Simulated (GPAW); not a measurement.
**Bi2Se3 (Paraguanajuatite): optical spectrum from first principles**

Aim: the dielectric function of Bi2Se3 (Paraguanajuatite), and the optical constants that follow from it.

Main program and level: GPAW 26.7.0; DFT, RPBE, plane-wave PAW (GPAW data sets), scalar-relativistic, RPA, optical limit.

## Step 1: The structure

Symmetry: R-3m, No. 166, trigonal system. The conventional cell has a = 4.143 Å, b = 4.143 Å, c = 28.636 Å, α = 90.00°, β = 90.00°, γ = 120.00°. Nearest to Bi lie 6 Se at 2.85 to 3.07 Å. Nearest to Se lie 3 Bi at 2.85 Å. Se has 6 Bi at 3.07 Å nearest. Farther neighbours and most contacts between anions are not listed.

## Step 2: Ground state

First the ground state: is it a metal or has it a gap?

This step: DFT, RPBE, plane-wave PAW (GPAW data sets), scalar-relativistic, ground state (GPAW 26.7.0).

gs.py reads:

```python
from ase import Atoms
from ase.dft.bandgap import bandgap
from gpaw import GPAW, PW, FermiDirac

atoms = Atoms(['Bi', 'Bi', 'Se', 'Se', 'Se'],
              cell=[[2.07150000, 1.19598108, 9.54533333],
                    [-2.07150000, 1.19598108, 9.54533333],
                    [0.00000000, -2.39196217, 9.54533333]],
              scaled_positions=[[0.59920000, 0.59920000, 0.59920000],
                                [0.40080000, 0.40080000, 0.40080000],
                                [0.78830000, 0.78830000, 0.78830000],
                                [0.21170000, 0.21170000, 0.21170000],
                                [0.00000000, 0.00000000, 0.00000000]],
              pbc=[True, True, True])
atoms.calc = GPAW(mode=PW(400), xc='RPBE', kpts={'size': (6, 6, 6), 'gamma': True},
                  occupations=FermiDirac(0.05), maxiter=150, txt='gs.txt')
print('energy (eV)', atoms.get_potential_energy())
print('Fermi level (eV)', atoms.calc.get_fermi_level())
print('valence electrons', atoms.calc.get_number_of_electrons())
print('gap (eV)', bandgap(atoms.calc, output=None)[0])
print('direct gap (eV)', bandgap(atoms.calc, direct=True, output=None)[0])
atoms.calc.write('gs.gpw')
```

Run with:

```
$ OMP_NUM_THREADS=1 python gs.py
```

Numbers of over 12 decimals in the logs are rounded to 6 here.

Log:

```text
__  _  _
 | _ |_)|_||  |
 |__||  | ||/\| - 26.7.0

Versions:
  Python: 3.12.14
  ASE:    3.29.0
  Numpy:  2.5.5
  Scipy:  1.18.1
  Libxc:  7.0.0

Input parameters:
  mode=PW(ecut=400.0),
  kpts=MonkhorstPack(size=(6, 6, 6), gamma=True),
  maxiter=150,
  occupations=Occupations(name='fermi-dirac', width=0.05, fixmagmom=False),
  xc=XC(name='RPBE')

Diagonalizing LCAO Hamiltonian
Converting LCAO to pw mode

       Se

       Bi

       Bi

       Se

       Se

Atoms  # Å, Bohr magnetons
|   | symbol |         x |         y |         z |    initial magnetic moments |
| 0 |     Bi | -0.000000 | -0.000000 | 17.158691 | ( 0.0000,  0.0000,  0.0000) |
| 1 |     Bi | -0.000000 | -0.000000 | 11.477309 | ( 0.0000,  0.0000,  0.0000) |
| 2 |     Se | -0.000000 | -0.000000 | 22.573759 | ( 0.0000,  0.0000,  0.0000) |
| 3 |     Se | -0.000000 | -0.000000 |  6.062241 | ( 0.0000,  0.0000,  0.0000) |
| 4 |     Se |  0.000000 |  0.000000 |  0.000000 | ( 0.0000,  0.0000,  0.0000) |

Unit cell  # Å
| periodic |         x |         y |        z |  lengths |    angles |
|      yes |  2.071500 |  1.195981 | 9.545333 | 9.840471 | 24.304273 |
|      yes | -2.071500 |  1.195981 | 9.545333 | 9.840471 | 24.304273 |
|      yes |  0.000000 | -2.391962 | 9.545333 | 9.840471 | 24.304273 |

Number of symmetries: 4
Symmetry operations  # r_c * U_cc + t_c -> r_c
|   | kind |            matrix            |
| 0 |  E   |  1, 0, 0,  0, 1, 0,  0, 0, 1 |
| 1 |  σ   |  0, 1, 0,  1, 0, 0,  0, 0, 1 |
| 2 |  C2  |  0,-1, 0, -1, 0, 0,  0, 0,-1 |
| 3 |  i   | -1, 0, 0,  0,-1, 0,  0, 0,-1 |

BZ-sampling:
  Number of BZ points: 216
  Number of IBZ points: 68

  Monkhorst-Pack size: [6, 6, 6]
  Monkhorst-Pack shift: [0.083333, 0.083333, 0.083333]

K-points  # in reciprocal-cell coordinates
|     |                                coordinates |     weight |
|   0 | (  0.00000000,   0.00000000,   0.00000000) | 0.00462963 |
|   1 | (  0.00000000,   0.00000000,   0.16666667) | 0.00925926 |
|   2 | (  0.00000000,   0.00000000,   0.33333333) | 0.00925926 |
|   3 | (  0.00000000,   0.00000000,   0.50000000) | 0.00462963 |
|   4 | (  0.16666667,  -0.16666667,   0.00000000) | 0.00925926 |
|   5 | (  0.16666667,  -0.16666667,   0.16666667) | 0.01851852 |
|   6 | (  0.16666667,  -0.16666667,   0.33333333) | 0.01851852 |
|   7 | (  0.16666667,  -0.16666667,   0.50000000) | 0.00925926 |
|   8 | (  0.16666667,   0.00000000,  -0.33333333) | 0.01851852 |
|   9 | (  0.16666667,   0.00000000,  -0.16666667) | 0.01851852 |
| ... |                                            |            |
|  67 | (  0.50000000,   0.50000000,   0.50000000) | 0.00462963 |

Plane wave coefficients: 2594
Cutoff: 400.0 eV

Spin-components: 1 (collinear spins)
Bands:           30
Projectors:      27
Spin-degeneracy: 2
Datatype:        complex128

Parallelization:
  kpt:    1
  domain: 1
  band:   1

Density:
  Valence electrons: 48.0
  Components: 1
  Grid points: [48 48 48]
  Charge: 0.0  # |e|

Potential:
  Grid points: [48 48 48]

species:
  Bi:
    name:    Bismuth
    id:
    Z:       83.0
    valence: 15
    core:    68
    charge:  0.0  # [|e|]
    compensation charges:
      type: gauss
      rc: 0.38  # [Å]
      lmax: 2
    cutoffs:
      filter: 2.23  # [Å]
      core: 2.33  # [Å]
    projectors
    | kind |    occ | energy [eV] | rcut [Å] |
    |   6s |  2.000 |     -14.318 |    1.286 |
    |   6p |  3.000 |      -4.518 |    1.275 |
    |   5d | 10.000 |     -27.109 |    1.349 |
    |    s |        |      12.893 |    1.286 |
    |    p |        |      22.694 |    1.275 |
    |    d |        |       0.102 |    1.349 |

    Using partial waves for Bi as LCAO basis

  Se:
    name:    Selenium
    id:
    Z:       34.0
    valence: 6
    core:    28
    charge:  0.0  # [|e|]
    compensation charges:
      type: gauss
      rc: 0.27  # [Å]
      lmax: 2
    cutoffs:
      filter: 1.77  # [Å]
      core: 2.67  # [Å]
    projectors
    | kind |    occ | energy [eV] | rcut [Å] |
    |   4s |  2.000 |     -17.221 |    0.847 |
    |   4p |  4.000 |      -6.481 |    1.005 |
    |    s |        |       9.991 |    0.847 |
    |    p |        |      20.730 |    1.005 |
    |    d |        |       0.000 |    0.847 |

    Using partial waves for Se as LCAO basis

Reference energy: -1368058.159251  # eV

eigensolver:
  PPCG
  Converge bands: occupied
  niter=2

density mixing:
  MSR1-Mixer
  Pratt-step length: 0.05
  Maximum mixing coefficient: 0.75
  Old densities: 10
  SVD Regularization: 0.005
  Good broyden scale: 1.0
  Trust region scale: 1.0
  Backstep threshold: 4.0
  History deletion threshold: 6.0
  Fourier metric: weight=20.0, sigma=0.015

occupation numbers:
  Fermi-Dirac:
    width: 0.0500  # eV

poisson solver:
  ecut: 3200.0  # eV

xc functional:
  name: RPBE with 2 nearest neighbor stencil

convergence criteria:
- Maximum [total energy] change in last 3 cyles: 0.0005 eV / valence electron
- Maximum integral of absolute [dens]ity change: 0.0001 electrons / valence electron
- Maximum integral of absolute [eigenst]ate change: 4e-08 eV^2 / valence electron
maximum number of iterations: 150

SCF iterations
|iter     |      energy | eigst |  dens |
|iter:   1||  -20.451534 | -0.45 |       |
|iter:   2||  -20.234688 | -2.36 | -1.16 |
|iter:   3||  -19.864273 | -2.11 | -1.23 |
|iter:   4||  -19.750583 | -2.53 | -1.56 |
|iter:   5||  -19.751753 | -3.43 | -1.90 |
|iter:   6||  -19.752837c| -3.77 | -2.16 |
|iter:   7||  -19.752929c| -5.16 | -3.15 |
|iter:   8||  -19.752969c| -5.75 | -3.61 |
|iter:   9||  -19.752971c| -6.79 | -4.34c|
|iter:  10||  -19.752971c| -8.03c| -4.84c|

Converged in 10 steps
SCF loop duration: 482.271 s (48.227 s/step)
Energy contributions relative to reference atoms: (reference = -1368058.159251)

Energy contributions:
  Kinetic:          66.579694
  Coulomb:         -62.741337
  Zero:             -3.261254
  External:          0.000000
  Xc:              -20.329942
  Entropy:          -0.000267
  Spinorbit:         0.000000
  ----------------------------
  Free energy:     -19.753104
  Extrapolated:    -19.752971

dipole moment: (-0.000000, 0.000000, -105.279828)  # |e|*Ang

Fermi level: 6.153
Eigenvalues  # (at kpt = [0.000, 0.000, 0.000])
| band index |      eig [eV] | occ [0-2] |
|          0 |       -17.389 |     2.000 |
|        ... |               |           |
|         16 |         3.896 |     2.000 |
|         17 |         4.107 |     2.000 |
|         18 |         4.107 |     2.000 |
|         19 |         4.108 |     2.000 |
|         20 |         4.108 |     2.000 |
|         21 |         4.762 |     2.000 |
|         22 |         4.762 |     2.000 |
|         23 |         6.016 |     1.878 |
|         24 |         6.289 |     0.122 |
|         25 |         7.415 |     0.000 |
|         26 |         7.415 |     0.000 |
|         27 |         8.171 |     0.000 |
|         28 |         8.736 |     0.000 |
|         29 |         8.736 |     0.000 |

Gap: 0.273 eV
Transition (v -> c):
  (s=0, k=0, n=23, [0.00, 0.00, 0.00]) -> (s=0, k=0, n=24, [0.00, 0.00, 0.00])
No difference between direct/indirect transitions

--- standard output ---
energy (eV) -19.752971
Fermi level (eV) 6.152660
valence electrons 48.0
gap (eV) 0.273465
direct gap (eV) 0.273465
```

It took 8.3 min on 1 thread of Arm Neoverse V1, shared host; peak memory 0.43 GiB.

Read-outs, printed or worked out from the files:

```
energy                 : -19.75 eV
Fermi energy           : 6.153 eV
gap on the k-mesh      : 0.2735 eV
direct gap on the mesh : 0.2735 eV
electrons              : 48
```

There is a gap, 0.27 eV on this mesh (points off the mesh can give less), so no carriers' term is needed.

## Step 3: Coarser mesh, 4×4×4

The spectrum is a sum over the zone, so the mesh is the first thing to converge.

This step: DFT, RPBE, plane-wave PAW (GPAW data sets), scalar-relativistic, bands at fixed density (GPAW 26.7.0).

nscf.py reads:

```python
from ase.dft.bandgap import bandgap
from gpaw import GPAW, FermiDirac

calc = GPAW('gs.gpw').fixed_density(kpts={'size': (4, 4, 4), 'gamma': True}, nbands=54, convergence={'bands': 48},
                                    occupations=FermiDirac(0.001), txt='nscf.txt')
print('gap (eV)', bandgap(calc, output=None)[0])
print('direct gap (eV)', bandgap(calc, direct=True, output=None)[0])
calc.write('full.gpw', mode='all')
```

Run with:

```
$ OMP_NUM_THREADS=1 python nscf.py
```

Log:

```text
Diagonalizing LCAO Hamiltonian
Converting LCAO to pw mode
convergence criteria:
- Maximum integral of absolute [eigenst]ate change: 4e-08 eV^2 / valence electron
maximum number of iterations: 150

SCF iterations
|iter     |      energy | eigst |  dens |
|iter:   1||             | +2.90 |       |
|iter:   2||             | +1.62 |       |
|iter:   3||             | +0.60 |       |
|iter:   4||             | -0.73 |       |
|iter:   5||             | -1.88 |       |
|iter:   6||             | -2.95 |       |
|iter:   7||             | -3.75 |       |
|iter:   8||             | -4.64 |       |
|iter:   9||             | -5.38 |       |
|iter:  10||             | -6.28 |       |
|iter:  11||             | -6.99 |       |
|iter:  12||             | -7.65c|       |
SCF steps: 12
  __  _  _
 | _ |_)|_||  |
 |__||  | ||/\| - 26.7.0

Versions:
  Python: 3.12.14
  ASE:    3.29.0
  Numpy:  2.5.5
  Scipy:  1.18.1
  Libxc:  7.0.0

Input parameters:
  mode=PW(ecut=400.0),
  convergence={'bands': 48},
  gpts=array([48, 48, 48]),
  kpts=MonkhorstPack(size=(4, 4, 4), gamma=True),
  maxiter=150,
  nbands=54,
  occupations=Occupations(name='fermi-dirac', width=0.001, fixmagmom=False),
  parallel={},
  xc=XC(name='RPBE')

--- standard output ---
gap (eV) 0.273465
direct gap (eV) 0.273465
```

Elapsed: 5.3 min, on 1 thread; peak memory 0.4 GiB.

## Step 4: Dielectric function on the coarser mesh, 4×4×4

A change of the response mesh tests the sum over the zone.

This step: DFT, RPBE, plane-wave PAW (GPAW data sets), scalar-relativistic, RPA, optical limit (GPAW 26.7.0).

df.py reads:

```python
from gpaw.response.df import DielectricFunction

df = DielectricFunction('full.gpw', frequencies={'type': 'nonlinear', 'domega0': 0.03, 'omega2': 8},
                        ecut=50,
                        eta=0.15,
                        nbands=48,
                        txt='df.txt')
for direction in ['x']:
    df.get_dielectric_function(xc='RPA', direction=direction, filename=f'df_{direction}.csv')
```

Run with:

```
$ OMP_NUM_THREADS=1 python df.py
```

Log:

```text
Using integrator: PointIntegrator
NonLinearFrequencyDescriptor(from 0.000 to 38.575 eV, 430 points)
Nonperiodic BCs:  [False False False]
Using integrator: PointIntegrator
NonLinearFrequencyDescriptor(from 0.000 to 38.575 eV, 430 points)
Nonperiodic BCs:  [False False False]

Calculating chi0 body with:
    Ground state adapter containing:
    Number of spins: 1
    Number of kpoints: 64
    Number of irreducible kpoints: 24
    Number of completely occupied states: 24
    Number of partially occupied states: 24

    Linear response parametrization:
    q_c: [0.0, 0.0, 0.0]
    Number of frequency points: 430
    Planewave cutoff: 50.0
    Number of bands: 48
    Number of planewaves: 131
    Broadening (eta): 0.15

Integrating chi0 body.

Symmetries of q_c:
    Direct symmetries (Uq -> q): 4
    Indirect symmetries (TUq -> q): 0
In total 4 allowed symmetries.

24 groups of equivalent kpoints. 62.5% reduction.

Integral kind: spectral function

Calculating chi0 optical extensions with:
    Ground state adapter containing:
    Number of spins: 1
    Number of kpoints: 64
    Number of irreducible kpoints: 24
    Number of completely occupied states: 24
    Number of partially occupied states: 24

    Linear response parametrization:
    Number of frequency points: 430
    Planewave cutoff: 50.0
    Number of bands: 48
    Number of planewaves: 131
    Broadening (eta): 0.15
Integrating chi0 head and wings.

Symmetries of q_c:
    Direct symmetries (Uq -> q): 4
    Indirect symmetries (TUq -> q): 0
In total 4 allowed symmetries.

24 groups of equivalent kpoints. 62.5% reduction.

Integral kind: spectral function wings
```

Elapsed: 1.7 min, on 1 thread; peak memory 0.61 GiB.

Read-outs, printed or worked out from the files:

| Item | Value |
| --- | --- |
| electronic dielectric constant ε∞ along x | 20.13 |

Sum at mesh points, not converged in k; values under the direct gap are tails of Lorentzian lines. The Im ε, E ∥ x by photon energy; read off at these points:

| photon energy (eV) | Im ε, E ∥ x |
| --- | --- |
| 0.00 | 0 |
| 0.50 | 0.717 |
| 1.00 | 3.48 |
| 1.50 | 13.6 |
| 2.00 | 22.7 |
| 2.13 | 31.0 |
| 2.50 | 33.1 |
| 2.59 | 34.1 |
| 3.00 | 24.6 |
| 3.50 | 12.0 |
| 4.00 | 8.38 |
| 4.50 | 7.22 |
| 5.00 | 3.75 |
| 5.50 | 3.20 |
| 6.00 | 2.39 |
| 6.50 | 2.67 |
| 7.00 | 2.89 |
| 7.50 | 3.78 |
| 8.00 | 3.34 |
| 8.50 | 1.96 |
| 9.00 | 2.45 |
| 9.50 | 2.57 |
| 10.00 | 2.12 |
| 10.50 | 1.50 |
| 11.00 | 1.12 |
| 11.50 | 1.18 |

Sum at mesh points, not converged in k. Reflectivity at normal incidence, E ∥ x against photon energy; read off at these points:

photon energy (eV), reflectivity at normal incidence, E ∥ x (%) and a bar from the least value:
```
    0.000       40.4 ############
    0.250       40.6 ############
    0.500       41.4 #############
    0.750       42.8 ##############
    1.000       45.2 ###############
    1.250       47.1 ################
    1.500       47.8 #################
    1.750       49.2 ##################
    2.000       53.1 ####################
    2.250       54.6 #####################
    2.500       57.8 #######################
    2.750       60.9 #########################
    3.000       60.7 #########################
    3.250       64.8 ############################
    3.426       68.3 ##############################
    3.500       66.6 #############################
    3.750       62.8 ##########################
    4.000       57.7 #######################
    4.250       56.8 #######################
    4.500       58.9 ########################
    4.654       61.9 ##########################
    4.750       61.3 #########################
    5.000       60.3 #########################
    5.250       54.6 #####################
    5.500       49.2 ##################
    5.750       47.0 ################
    6.000       44.4 ###############
    6.250       34.8 ########
    6.500       28.1 ####
    6.750       23.6 #
    7.000       25.1 ##
    7.250       21.8 
    7.500       25.1 ##
    7.750       34.0 ########
    8.000       42.8 #############
    8.147       44.3 ###############
    8.250       42.7 #############
    8.500       28.1 ####
    8.750       26.1 ###
    9.000       26.5 ###
    9.250       27.9 ####
    9.500       36.2 #########
    9.750       34.0 ########
   10.000       36.4 #########
   10.250       39.0 ###########
   10.500       38.3 ###########
   10.750       39.8 ############
   11.000       34.5 ########
   11.250       29.3 #####
   11.500       28.3 ####
```

Sum at mesh points, not converged in k; values under the direct gap are tails of Lorentzian lines. Loss function −Im 1/ε at q → 0, E ∥ x against energy loss; read off at these points:

energy loss (eV), loss function −Im 1/ε at q → 0, E ∥ x and a bar:
```
    0.000      0.000 
    0.250      0.001 
    0.500      0.002 
    0.750      0.003 
    1.000      0.005 
    1.250      0.011 
    1.500      0.017 #
    1.750      0.017 #
    2.000      0.018 #
    2.250      0.028 #
    2.500      0.027 #
    2.750      0.032 #
    3.000      0.039 ##
    3.250      0.039 ##
    3.500      0.049 ##
    3.750      0.064 ###
    4.000      0.082 ###
    4.250      0.090 ####
    4.500      0.085 ###
    4.750      0.095 ####
    5.000      0.114 #####
    5.250      0.154 ######
    5.500      0.188 ########
    5.750      0.217 #########
    6.000      0.266 ###########
    6.250      0.382 ################
    6.334      0.417 #################
    6.500      0.359 ###############
    6.750      0.402 ################
    7.000      0.345 ##############
    7.250      0.336 ##############
    7.500      0.262 ###########
    7.750      0.220 #########
    8.000      0.223 #########
    8.250      0.304 ############
    8.500      0.468 ###################
    8.750      0.410 #################
    9.000      0.395 ################
    9.250      0.331 #############
    9.500      0.317 #############
    9.750      0.384 ################
   10.000      0.365 ###############
   10.250      0.384 ################
   10.500      0.454 ##################
   10.750      0.484 ####################
   11.000      0.652 ###########################
   11.250      0.717 #############################
   11.500      0.737 ##############################
```

Sum at mesh points, not converged in k; values under the direct gap are tails of Lorentzian lines. The Im ε, E ∥ x by photon energy; read off at these points:

| photon energy (eV) | without local fields | with local fields |
| --- | --- | --- |
| 0.00 | 0 | 0 |
| 0.50 | 0.813 | 0.717 |
| 1.00 | 3.99 | 3.48 |
| 1.50 | 15.0 | 13.6 |
| 2.00 | 26.6 | 22.7 |
| 2.13 | 36.1 | 31.0 |
| 2.50 | 39.2 | 33.1 |
| 2.59 | 39.2 | 34.1 |
| 3.00 | 26.1 | 24.6 |
| 3.50 | 11.6 | 12.0 |
| 4.00 | 8.40 | 8.38 |
| 4.50 | 6.74 | 7.22 |
| 5.00 | 3.73 | 3.75 |
| 5.50 | 3.41 | 3.20 |
| 6.00 | 2.68 | 2.39 |
| 6.50 | 3.46 | 2.67 |
| 7.00 | 3.96 | 2.89 |
| 7.50 | 5.83 | 3.78 |
| 8.00 | 3.54 | 3.34 |
| 8.50 | 2.74 | 1.96 |
| 9.00 | 3.50 | 2.45 |
| 9.50 | 2.66 | 2.57 |
| 10.00 | 2.08 | 2.12 |
| 10.50 | 1.55 | 1.50 |
| 11.00 | 1.34 | 1.12 |
| 11.50 | 1.41 | 1.18 |

At chosen wavelengths:

| wavelength (nm) | n | k | R (%) | 1/α |
| --- | --- | --- | --- | --- |
| 1550 | 4.82 | 0.172 | 43.2 | 715 nm |
| 1064 | 5.24 | 0.686 | 46.8 | 123 nm |
| 633 | 5.52 | 1.829 | 51.9 | 28 nm |
| 450 | 3.85 | 3.991 | 61.0 | 9.0 nm |
| 405 | 3.10 | 3.898 | 61.3 | 8.3 nm |
| 365 | 1.94 | 3.972 | 68.3 | 7.3 nm |
| 248 | 0.83 | 2.246 | 60.3 | 8.8 nm |

Below the direct gap, k and the depth come from the tails of the Lorentzian lines, not from transitions.

## Step 5: Results

```json
{
  "electronic dielectric constant ε∞ along x": "20.1"
}
```

What this shows: At this level (RPBE, RPA) Bi2Se3 has ε∞ = 20.1 and n = 4.82 at 1550 nm. On the mesh the gap is 0.27 eV and the least direct gap 0.27 eV. Local fields change the static value along x from 22.28 to 20.13 (-10 %). Excitons and phonon-assisted transitions are missing; RPBE gaps are as a rule too small, which pulls the onset down and ε∞ up, while the missing spin-orbit coupling works the other way with such heavy atoms. Spin-orbit coupling is left out although heavy atoms are present. The curves end at 12 eV, about where the summed bands run out. The gap is small and seen on the mesh alone; bands may touch between the points, and no carriers' term was added. The sum runs over mesh points 0.44 Å⁻¹ apart with no interpolation, so peaks are partly noise of the mesh; over so small a direct gap single mesh points weigh heavily, so ε∞, n and their changes from run to run can be far off. Besides steps told in other documents, this task had 1 step that ran out of time; those not told in a step above aren't shown.

[Machine, clock and banner lines and Python warnings are left out of the logs.]

[Logs are printed without paths, hosts, clocks, repeated set-up lines and the standing remarks that a program may print on its own settings, such as how far it seeks lower states.]

[Hosts, paths, dates, database ids (printed as entryN), source tags and the programs' standing remarks are cut or masked in the printed files.]
